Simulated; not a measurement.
# Si3NiP4 (I-42m): G0W0 on DFT+U starts

Aim: G0W0 for Si3NiP4 (I-42m) as the U on Ni d of the start is raised.

Calculated with an electronic-structure code; G0W0 on a series of starts, plane waves, PAW.

In doubt: one-shot GW on d or f shells is unsure, so the values of those runs are not to be relied on.

### Step 1. Set-up

The structure is tetragonal, space group I-42m (No. 121). The conventional cell has a = 5.160 Å, b = 5.160 Å, c = 10.350 Å, α = 90.00°, β = 90.00°, γ = 90.00°. Si has 4 P at 2.24 Å nearest. Nearest to Si lie 4 P at 2.28 Å. Nearest to Ni lie 4 P at 2.16 Å. P has 1 Ni at 2.16 Å and 3 Si at 2.24 to 2.28 Å nearest. Farther neighbours are not listed.

Structure file:

```cif
data_structure
_symmetry_space_group_name_H-M 'P 1'
_symmetry_Int_Tables_number 1
_cell_length_a 6.3319
_cell_length_b 6.3319
_cell_length_c 6.3319
_cell_angle_alpha 131.911
_cell_angle_beta 131.911
_cell_angle_gamma 70.370
_cell_volume 137.78
loop_
_atom_site_label
_atom_site_type_symbol
_atom_site_fract_x
_atom_site_fract_y
_atom_site_fract_z
_atom_site_occupancy
Si1 Si 0.50000 0.50000 0.00000 1
Si2 Si 0.25000 0.75000 0.50000 1
Si3 Si 0.75000 0.25000 0.50000 1
Ni4 Ni 0.00000 0.00000 0.00000 1
P5 P 0.63860 0.12420 0.00000 1
P6 P 0.87580 0.87580 0.51440 1
P7 P 0.12420 0.63860 0.00000 1
P8 P 0.36140 0.36140 0.48560 1
```

The cell and positions come from the Crystallography Open Database and are kept as given unless a step says otherwise. The default PAW set here is soft_2. Its files were made with PBE.

### Step 2. Start LDA

Now the one-shot GW correction: screening in the RPA, then the self-energy of the levels asked for.

This step: G0W0 on LDA, plane waves, PAW.

Contents of input.yaml:

```yaml
crystal:
  lattice:
    - [-2.5799, 2.5799, 5.175]
    - [2.5799, -2.5799, 5.175]
    - [2.5799, 2.5799, -5.175]
  atoms:
    - { symbol: Si, position: [0.5, 0.5, 0.0] }
    - { symbol: Si, position: [0.25, 0.75, 0.5] }
    - { symbol: Si, position: [0.75, 0.25, 0.5] }
    - { symbol: Ni, position: [0.0, 0.0, 0.0] }
    - { symbol: P, position: [0.6386, 0.1242, 0.0] }
    - { symbol: P, position: [0.8758, 0.8758, 0.5144] }
    - { symbol: P, position: [0.1242, 0.6386, 0.0] }
    - { symbol: P, position: [0.3614, 0.3614, 0.4856] }
kpoints:
  mp_grid: { grid: [4, 4, 4] }
hamiltonian:
  xc: lda
scf:
  occupations: { method: fixed }
gw:
  n_empty_bands: 574
  ecut_chi: 150.0
  qp_bands: [v2, c2]
  qp_kpoints: band_edges
  screening: { model: contour_deformation }
```

Command:

```bash
$ dft run input.yaml --threads 3 --pin off --max-ram 92160MiB --backend cuda --events-out ev --progress --plain --runs-dir out --devices 1 --max-vram 13GiB
```

Numbers of over 12 decimals in the logs are rounded to 6 here.

What it wrote:

```text
GPUs: using 1 of 1 available (devices: 1).
Engine: dft, x86_64-unknown-linux-gnu
Pseudopotentials: kind: paw
Pseudopotential: Si, paw, valence charge 4, recommended cutoff 420 eV (normal), Si.paw
Pseudopotential: Ni, paw, valence charge 18, recommended cutoff 420 eV (normal), Ni.paw
Pseudopotential: P, paw, valence charge 5, recommended cutoff 420 eV (normal), P.paw
Functional definition: SPW92
  exchange = slater_x
  correlation = pw_c
device memory: the entry about to start is reckoned to put 2.6 GiB on a device that reports 47.2 GiB free (of which the cap on the GPU budget leaves the run 13.0 GiB)
GPU FFT provider: cuFFT
GPU libraries: cuBLAS 13.8.2, cuFFT 12.4.0, cuSOLVER 12.3.4
Crystal: 8 atoms, lattice volume = 137.777 Å³
Basis set: ecut = 420 eV, 2705 PW (Γ)
Bands: 33, of which v1, the nominal top of the filled ones, is band 25 counted from 1 (24 counted from 0)
Symmetry: 8 space group operations
Space group: I-42m (ITA 121), of the structure as read, at distance tolerance 5.2e-5 Å
k-points: 13 of 64 (time reversal used)
Non-local potential: Si, projectors of the file, l = 0: 2, l = 1: 2, l = 2: 2
Non-local potential: Ni, projectors of the file, l = 0: 3, l = 1: 2, l = 2: 3, l = 3: 1
Non-local potential: P, projectors of the file, l = 0: 2, l = 1: 2, l = 2: 2
PAW form: soft (Blöchl's): semilocal exchange-correlation on the pseudo side does not see the compensation charge
PAW frozen core: Si, regenerated for the run's functional, and the local potential with it (the file was generated under x = pbe(κ = 0.804, μ = 0.219515), c = pbe(β = 0.066725))
PAW frozen core: Ni, regenerated for the run's functional, and the local potential with it (the file was generated under x = pbe(κ = 0.804, μ = 0.219515), c = pbe(β = 0.066725))
PAW frozen core: P, regenerated for the run's functional, and the local potential with it (the file was generated under x = pbe(κ = 0.804, μ = 0.219515), c = pbe(β = 0.066725))
PAW one-centre angular grid: Si, 110 points (default); XC on 64 Gauss nodes
PAW one-centre angular grid: Ni, 590 points (default); XC on 64 Gauss nodes
PAW one-centre angular grid: P, 110 points (default); XC on 64 Gauss nodes
Initial density: superposition of atomic densities (neutral atoms: chi_scale 0, normalization atom), corrected by the library's trained network
Initial wavefunctions: pseudopotential atomic-orbital guess
GPU buffer pool allocated for 91125 grid points (all kernels)
GPU transforms: local potential and band sums: pruned to the plane-wave sphere, on 45×45×45
Functional: x = slater, c = lda
SCF iter   1: F=—  HF=-10505.559935 eV  |F-HF|=—  |Δ(HF+E_count)|=         —  Δρ=8.50e-3  dr2=5.73e-2  ethr=1.77e-3  ⟨swp⟩=6.0  Hψ=1945  notcnv=0  defer=67
preconditioner: auto → Resta (q_TF=auto, 2.304 Å⁻¹)  ε∞=7.5  [insulator: Δε(μ)=0.283 eV  Ē_g=8.037 eV  n_scr=30 (ndim 8)  ℏωp=20.5 eV  f_vac=0.000  ε∞_Penn≈7.5]
SCF iter   2: F=—  HF=-10505.572747 eV  |F-HF|=—  |Δ(HF+E_count)|=   1.28e-2  Δρ=1.52e-2  dr2=2.61e-1  ethr=1.15e-4  ⟨swp⟩=3.0  Hψ=905  notcnv=0  defer=77
SCF iter   3: F=—  HF=-10505.551336 eV  |F-HF|=—  |Δ(HF+E_count)|=   2.14e-2  Δρ=5.31e-3  dr2=2.49e-2  ethr=1.15e-4  ⟨swp⟩=2.4  Hψ=756  notcnv=0  defer=73
SCF iter   4: F=—  HF=-10505.548505 eV  |F-HF|=—  |Δ(HF+E_count)|=   2.83e-3  Δρ=4.56e-4  dr2=1.86e-4  ethr=4.98e-5  ⟨swp⟩=2.2  Hψ=618  notcnv=0  defer=76
SCF iter   5: F=—  HF=-10505.548454 eV  |F-HF|=—  |Δ(HF+E_count)|=   5.14e-5  Δρ=1.70e-4  dr2=2.63e-5  ethr=3.72e-7  ⟨swp⟩=2.8  Hψ=797  notcnv=0  defer=76
SCF iter   6: F=—  HF=-10505.548452 eV  |F-HF|=—  |Δ(HF+E_count)|=   1.85e-6  Δρ=2.85e-5  dr2=9.53e-7  ethr=5.26e-8  ⟨swp⟩=2.1  Hψ=495  notcnv=0  defer=76
SCF iter   7: F=—  HF=-10505.548452 eV  |F-HF|=—  |Δ(HF+E_count)|=   1.37e-7  Δρ=3.52e-5  dr2=1.48e-6  ethr=1.91e-9  ⟨swp⟩=2.8  Hψ=765  notcnv=0  defer=76
[...]
NSCF: frozen V_eff on 1 k-points
device memory: the entry about to start is reckoned to put 0.7 GiB on a device that reports 38.8 GiB free (of which the cap on the GPU budget leaves the run 13.0 GiB)
NSCF: frozen V_eff on 1 k-points
SCF converged after 8 iterations
Free energy (F): -10505.548452 eV
Harris-Foulkes:  -10505.548452 eV  (|F-HF|=7.35e-9)
Internal energy: -10505.548452 eV  (E = F + TS)
E sigma→0 (E₀):  -10505.548452 eV
Fermi energy:    8.615041 eV
--- Per-component energies (eV) ---
  E_band       = -388.288310
  E_kinetic    = 698.608609
  E_local      = -6228.095044  (includes V_loc(G=0)·N_el)
  E_nonlocal   = 858.245199
  E_hartree    = 2676.080319
  E_xc         = -498.772755
  E_vxc        = -501.023981  (∫ρ·V_xc dr)
  E_paw        = -5182.016825  (= ΣΔE_a)
  E_vpaw       = -568.191516  (= ΣTr[D̂ρ^β])
  E_aug_tail   = 0.000434  (compensation charges beyond the density's cutoff)
  E_ewald      = -2830.754907
  E_core_change = 1.156519  (= ΣΔE_core)
  E_smearing   = -0.000000  (= −TS)
  E_closure    = -0.000000  (closes the sum)
  Σ components = -10505.548452   (vs F -10505.548452, Δ=0.00e0)
--- Band table (eV; the first three rows and the last of 13) ---
  k-point 0: bands = [... 21 lower, 6.9652, 8.1978, 8.6150, 8.6150, 9.1160, 9.3011, 10.7620, 10.7620, ... 4 higher]
  k-point 1: bands = [... 21 lower, 7.0118, 7.2460, 7.5608, 8.5054, 9.3967, 10.6293, 10.8382, 11.1324, ... 4 higher]
  k-point 2: bands = [... 21 lower, 7.0657, 7.8701, 8.2202, 8.3068, 9.3016, 9.9638, 10.1724, 11.1775, ... 4 higher]
  k-point 12: bands = [... 21 lower, 6.3747, 7.5892, 7.5892, 7.6803, 8.9090, 9.0048, 9.0048, 9.2245, ... 4 higher]
--- G₀W₀: contour deformation, 8 samples at zero and on the imaginary axis and 1 off it, 64 q-points, 574 empty bands' worth ---
  eigenvalues of the whole cell's RPA ε∞ on this k-mesh (on a slab, of 1 + 4πα/V) = 18.8736, 18.8736, 20.5420; static W/v taken at q = 0 is 0.051630
  bands read: the sum over 599 bands ends inside a degenerate multiplet in 2 slots, whose members it reads at an even weight; the widest, k=0: bands 599 to 600 (counted from 1) at 1/2 each
  gw.qp_kpoints: band_edges: 10 of 13 stored k-points solved, in 1 pass; an edge of the gap read off the rows below is read off those points alone
    valence top: of the k-points left out ik 4 came nearest to being solved in a further pass, in band 25 (counted from 1, as in the quasiparticle table): it holds the edge there only if its correction is more favourable than any solved in that band by at least 0.414 eV; those differ by 0.277 eV
    conduction bottom: of the k-points left out ik 11 came nearest to being solved in a further pass, in band 26 (counted from 1, as in the quasiparticle table): it holds the edge there only if its correction is more favourable than any solved in that band by at least 0.886 eV; those differ by 0.168 eV
    ik  band        ε_KS         Σx   Σc(E_QP)       V_xc       Z   E_QP_lin       E_QP  E_QP is
     0    24      8.6150   -23.4964     2.3528   -21.2316  0.7178     8.7030     8.7032  root
     0    25      8.6150   -23.4964     2.3528   -21.2316  0.7178     8.7030     8.7032  root
     0    26      9.1160   -18.4789    -1.6427   -20.5044  0.7259     9.5008     9.4988  root
     0    27      9.3011   -12.5424    -3.3017   -16.2206  0.7473     9.6803     9.6776  root
     1    24      7.5608   -26.1219     3.5497   -22.8229  0.6739     7.8090     7.8114  root
     1    25      8.5054   -23.5047     2.4671   -21.1320  0.7144     8.5996     8.5999  root
     1    26      9.3967   -10.0368    -3.7351   -14.0759  0.7529     9.7025     9.7006  root
     1    27     10.6293    -9.5474    -4.4328   -14.2917  0.7390    10.9432    10.9408  root
     2    24      8.2202   -19.7003     1.7177   -18.0044  0.7250     8.2419     8.2419  root
     2    25      8.3068   -27.1513     3.4171   -23.9348  0.6945     8.5063     8.5074  root
     2    26      9.3016   -16.0176    -2.6458   -19.0891  0.7342     9.7305     9.7273  root
     2    27      9.9638    -7.6095    -4.4958   -12.3802  0.7536    10.2408    10.2387  root
     3    24      7.7066   -24.7776     3.1754   -21.7784  0.6884     7.8819     7.8829  root
     3    25      8.2749   -24.3190     2.6671   -21.7855  0.7079     8.4081     8.4085  root
[...]
10    27     10.4671    -8.6223    -4.3707   -13.2758  0.7487    10.7519    10.7499  root
    12    24      7.5892   -20.9874     2.5758   -18.4649  0.7005     7.6425     7.6426  root
    12    25      7.6803   -30.6169     4.3928   -26.5896  0.6599     8.0407     8.0457  root
    12    26      8.9090    -9.1674    -3.7296   -13.1641  0.7575     9.1774     9.1761  root
    12    27      9.0048   -15.5602    -2.3840   -18.3442  0.7344     9.4073     9.4048  root
```

Run time: 58 s. Hardware: 1 × NVIDIA H100 80GB HBM3 (shared by 6 runs) with 3 threads of AMD EPYC 7R13 (Zen 3), shared host; peak memory 2.2 GiB; 98 s of CPU time.

Numbers from this step:

- bands summed: 599
- RPA ε∞ on this mesh (eigenvalues): 18.87, 18.87, 20.54
- plane waves in the screening matrix: 575
- q-points in the mesh: 64
- G0W0 gap on the mesh: 0.4729 eV
- k of the valence top: 0, 0, 0
- k of the conduction bottom: -0.5, -0.5, -0.5
- starting gap on the mesh: 0.2940 eV
- Z at the valence top: 0.7178
- Z at the conduction bottom: 0.7575
- least direct G0W0 gap on the computed points: 0.7956 eV

The gap on the mesh goes from 0.29 eV to 0.47 eV, a correction of +0.18 eV. Between the two edge states, bare exchange in place of the xc potential would open the gap by 6.26 eV, and correlation takes back 6.08 eV.

### Step 3. Start LDA+U(Ni-d,2)

A Hubbard term shifts the chosen shell in the start, and with it the screening and the orbitals.

This step: G0W0 on LDA+U, plane waves, PAW.

input.yaml: that of step 2 with these lines changed.

```diff
@@ -18,2 +18,3 @@
   xc: lda
+  hubbard: { sites: [{ species: Ni, l: d, u_eff: 2.0 }] }
 scf:
```

What it wrote:

```text
Si: projections on atomic orbitals take those of the free atom [Ne] 3s2 3p2, of charge +0.00 (hamiltonian.pseudopotentials.projection_atoms); the dataset's partial waves leave at most 6.1e-8 of an orbital's norm unspanned inside its sphere
Ni: projections on atomic orbitals take those of the free atom [Ne] 3s2 3p6 3d8 4s2, of charge +0.00 (hamiltonian.pseudopotentials.projection_atoms); the dataset's partial waves leave at most 1.6e-6 of an orbital's norm unspanned inside its sphere
P: projections on atomic orbitals take those of the free atom [Ne] 3s2 3p3, of charge +0.00 (hamiltonian.pseudopotentials.projection_atoms); the dataset's partial waves leave at most 1.0e-7 of an orbital's norm unspanned inside its sphere
GPUs: using 1 of 1 available (devices: 1).
[...]
GPU FFT provider: cuFFT
GPU libraries: cuBLAS 13.8.2, cuFFT 12.4.0, cuSOLVER 12.3.4
Crystal: 8 atoms, lattice volume = 137.777 Å³
Basis set: ecut = 420 eV, 2705 PW (Γ)
[...]
Occupation matrices written to <dir>
[...]
0    24      8.5287   -22.6911     2.1239   -20.7770  0.7263     8.7377     8.7384  root
     0    25      8.5287   -22.6911     2.1239   -20.7770  0.7263     8.7377     8.7384  root
     0    26      9.0578   -17.4559    -1.9270   -19.8851  0.7340     9.5646     9.5601  root
     0    27      9.2641   -11.9773    -3.4487   -15.8588  0.7525     9.7005     9.6969  root
     1    24      7.4326   -25.0844     3.2237   -22.2857  0.6875     7.8518     7.8576  root
     1    25      8.4230   -22.7130     2.2356   -20.6950  0.7232     8.6396     8.6405  root
     1    26      9.3695    -9.7220    -3.8147   -13.8756  0.7565     9.7108     9.7084  root
     1    27     10.6054    -9.4383    -4.4583   -14.2306  0.7413    10.9420    10.9394  root
[...]
12    24      7.5112   -20.9782     2.4974   -18.6591  0.7080     7.6885     7.6895  root
    12    25      7.5359   -30.1400     4.1605   -26.6053  0.6706     8.1490     8.1617  root
    12    26      8.8741    -8.8750    -3.8071   -12.9804  0.7608     9.1740     9.1724  root
    12    27      8.9632   -14.5563    -2.6295   -17.6693  0.7425     9.4507     9.4467  root
[key lines of the parts left out:]
SCF converged after 14 iterations
Free energy (F): -10504.652579 eV
Fermi energy:    8.528657 eV
```

It took 89 s on 1 × NVIDIA H100 80GB HBM3 (shared by 6 runs) with 3 threads; peak memory 2.3 GiB; 2.4 min of CPU time.

Numbers from this step:

```
bands summed                                 : 599
RPA ε∞ on this mesh (eigenvalues)            : 17.91, 17.91, 19.72
plane waves in the screening matrix          : 575
q-points in the mesh                         : 64
G0W0 gap on the mesh                         : 0.4340 eV
k of the valence top                         : 0, 0, 0
k of the conduction bottom                   : -0.5, -0.5, -0.5
starting gap on the mesh                     : 0.3455 eV
Z at the valence top                         : 0.7263
Z at the conduction bottom                   : 0.7608
least direct G0W0 gap on the computed points : 0.8218 eV
```

Against the run with 4×4×4 mesh, 574 empty bands, screening to 150 eV on LDA, the gap moves by −0.04 eV, while the start moved by +0.05 eV.

### Step 4. Start LDA+U(Ni-d,4)

input.yaml: that of step 3 with these lines changed.

```diff
@@ -18,3 +18,3 @@
   xc: lda
-  hubbard: { sites: [{ species: Ni, l: d, u_eff: 2.0 }] }
+  hubbard: { sites: [{ species: Ni, l: d, u_eff: 4.0 }] }
 scf:
```

What it wrote:

```text
[...]
GPUs: using 1 of 1 available (devices: 1).
[...]
GPU FFT provider: cuFFT
GPU libraries: cuBLAS 13.8.2, cuFFT 12.4.0, cuSOLVER 12.3.4
Crystal: 8 atoms, lattice volume = 137.777 Å³
Basis set: ecut = 420 eV, 2705 PW (Γ)
Bands: 33, of which v1, the nominal top of the filled ones, is band 25 counted from 1 (24 counted from 0)
Symmetry: 8 space group operations
[...]
1    27     10.5818    -9.3342    -4.4818   -14.1695  0.7437    10.9383    10.9354  root
[...]
12    24      7.4327   -20.8352     2.3957   -18.7257  0.7164     7.7169     7.7189  root
    12    25      7.4327   -20.8352     2.3957   -18.7257  0.7164     7.7169     7.7189  root
    12    26      8.8411    -8.6261    -3.8701   -12.8179  0.7636     9.1646     9.1628  root
    12    27      8.9224   -13.6136    -2.8489   -17.0044  0.7496     9.4703     9.4643  root
[key lines of the parts left out:]
SCF converged after 11 iterations
Free energy (F): -10503.805997 eV
Fermi energy:    8.443863 eV
```

Elapsed: 47 s, on 1 × NVIDIA H100 80GB HBM3 (shared by 6 runs) with 3 threads; peak memory 2.3 GiB; 87 s of CPU time.

Numbers from this step:

| Item | Value |
| --- | --- |
| bands summed | 599 |
| RPA ε∞ on this mesh (eigenvalues) | 17.09, 17.09, 19.00 |
| plane waves in the screening matrix | 575 |
| G0W0 gap on the mesh | 0.4178 eV |
| k of the valence top | 0, 0, 0 |
| k of the conduction bottom | -0.5, -0.5, -0.5 |
| starting gap on the mesh | 0.3972 eV |
| least direct G0W0 gap on the computed points | 0.8527 eV |

Against the run with 4×4×4 mesh, 574 empty bands, screening to 150 eV on LDA+U(Ni-d,2), the gap moves by −0.016 eV, while the start moved by +0.05 eV.

### Step 5. Start LDA+U(Ni-d,8)

input.yaml: that of step 4 with these lines changed.

```diff
@@ -18,3 +18,3 @@
   xc: lda
-  hubbard: { sites: [{ species: Ni, l: d, u_eff: 4.0 }] }
+  hubbard: { sites: [{ species: Ni, l: d, u_eff: 8.0 }] }
 scf:
```

What it wrote:

```text
[...]
GPUs: using 1 of 1 available (devices: 1).
[...]
GPU FFT provider: cuFFT
GPU libraries: cuBLAS 13.8.2, cuFFT 12.4.0, cuSOLVER 12.3.4
Crystal: 8 atoms, lattice volume = 137.777 Å³
Basis set: ecut = 420 eV, 2705 PW (Γ)
Bands: 33, of which v1, the nominal top of the filled ones, is band 25 counted from 1 (24 counted from 0)
Symmetry: 8 space group operations
[...]
1    27     10.5358    -9.1446    -4.5221   -14.0508  0.7474    10.9231    10.9199  root
[...]
12    24      7.2809   -20.2100     2.1501   -18.4830  0.7308     7.7005     7.7040  root
    12    25      7.2809   -20.2100     2.1501   -18.4830  0.7308     7.7005     7.7040  root
    12    26      8.7805    -8.2385    -3.9608   -12.5504  0.7679     9.1337     9.1317  root
    12    27      8.8452   -11.9661    -3.2029   -15.7664  0.7607     9.4504     9.4426  root
[key lines of the parts left out:]
SCF converged after 12 iterations
Free energy (F): -10502.255657 eV
Fermi energy:    8.284054 eV
```

Run time: 52 s. Hardware: 1 × NVIDIA H100 80GB HBM3 (shared by 6 runs) with 3 threads; peak memory 2.3 GiB.

Numbers from this step:

```yaml
bands_summed: 599
rpa_eps_infinity_on_this_mesh_eigenvalues: 15.79, 15.79, 17.82
plane_waves_in_the_screening_matrix: 575
g0w0_gap_on_the_mesh: 0.4542 eV
k_of_the_valence_top: 0, 0, 0
k_of_the_conduction_bottom: -0.5, -0.5, -0.5
starting_gap_on_the_mesh: 0.4965 eV
least_direct_g0w0_gap_on_the_computed_points: 0.9182 eV
```

Against the run with 4×4×4 mesh, 574 empty bands, screening to 150 eV on LDA+U(Ni-d,4), the gap moves by +0.04 eV, while the start moved by +0.10 eV.

### Step 6. The series

All with 4×4×4 mesh, 574 empty bands, screening to 150 eV. Times are wall times on 1 × NVIDIA H100 80GB HBM3 (shared by 6 runs) with 3 threads of AMD EPYC 7R13 (Zen 3), shared host, good to a factor of about two.

```tsv
U on Ni d (eV)	starting gap (eV)	G0W0 gap (eV)	shift (eV)	mean RPA ε∞	time
0	0.29	0.47	+0.18	19.43	58 s
2	0.35	0.43	+0.09	18.51	89 s
4	0.40	0.42	+0.02	17.73	47 s
8	0.50	0.45	−0.04	16.47	52 s
```

### Step 7. Results

```yaml
lda: start 0.29 eV, G0W0 0.47 eV
lda_u_ni_d_2: start 0.35 eV, G0W0 0.43 eV
lda_u_ni_d_4: start 0.40 eV, G0W0 0.42 eV
lda_u_ni_d_8: start 0.50 eV, G0W0 0.45 eV
known_limits: not at the basis limit; no spin polarisation; d states lean on the start; coarse k mesh
```

What this shows: From 0 to 8 eV the starting gap changes by +0.20 eV and the G0W0 gap by −0.02 eV, while the mean ε∞ goes from 19.43 to 16.47. The correction changes sign near 5.31 eV, where start and G0W0 agree at about 0.43 eV. Bands and cutoff are finite, so the gap is not at the basis limit. The miss can reach some tenths of an eV and take either sign; the mesh is an error of its own. The 4×4×4 mesh is coarse for this cell (its supercell is 25 Å along the shortest edge). The RPA ε∞ on it, from the LDA start, is 18.87 and 20.54; such meshes misread the long-range screening, most where the gap is narrow. The runs have no spin polarisation. For a closed low-spin shell that is the natural state; where a d or f shell is open it is a constraint, and the gap is then not the crystal's own. With d states at the gap, one-shot GW leans hard on its start.

[Paths, hosts, dates, memory and timing lines, banners, echoed tables and standing remarks are left out of the program output.]

[Logs are printed without paths, hosts, clocks, repeated set-up lines and the standing remarks that a program may print on its own settings, such as how far it seeks lower states.]

[Runs of the session that timed out or met a known fault of the program may be left out.]

[Cells called generated may have been cut or substituted from an entry of the Crystallography Open Database or the Materials Project.]

[Hosts, paths, dates, database ids (printed as entryN), source tags and the programs' standing remarks are cut or masked in the printed files.]
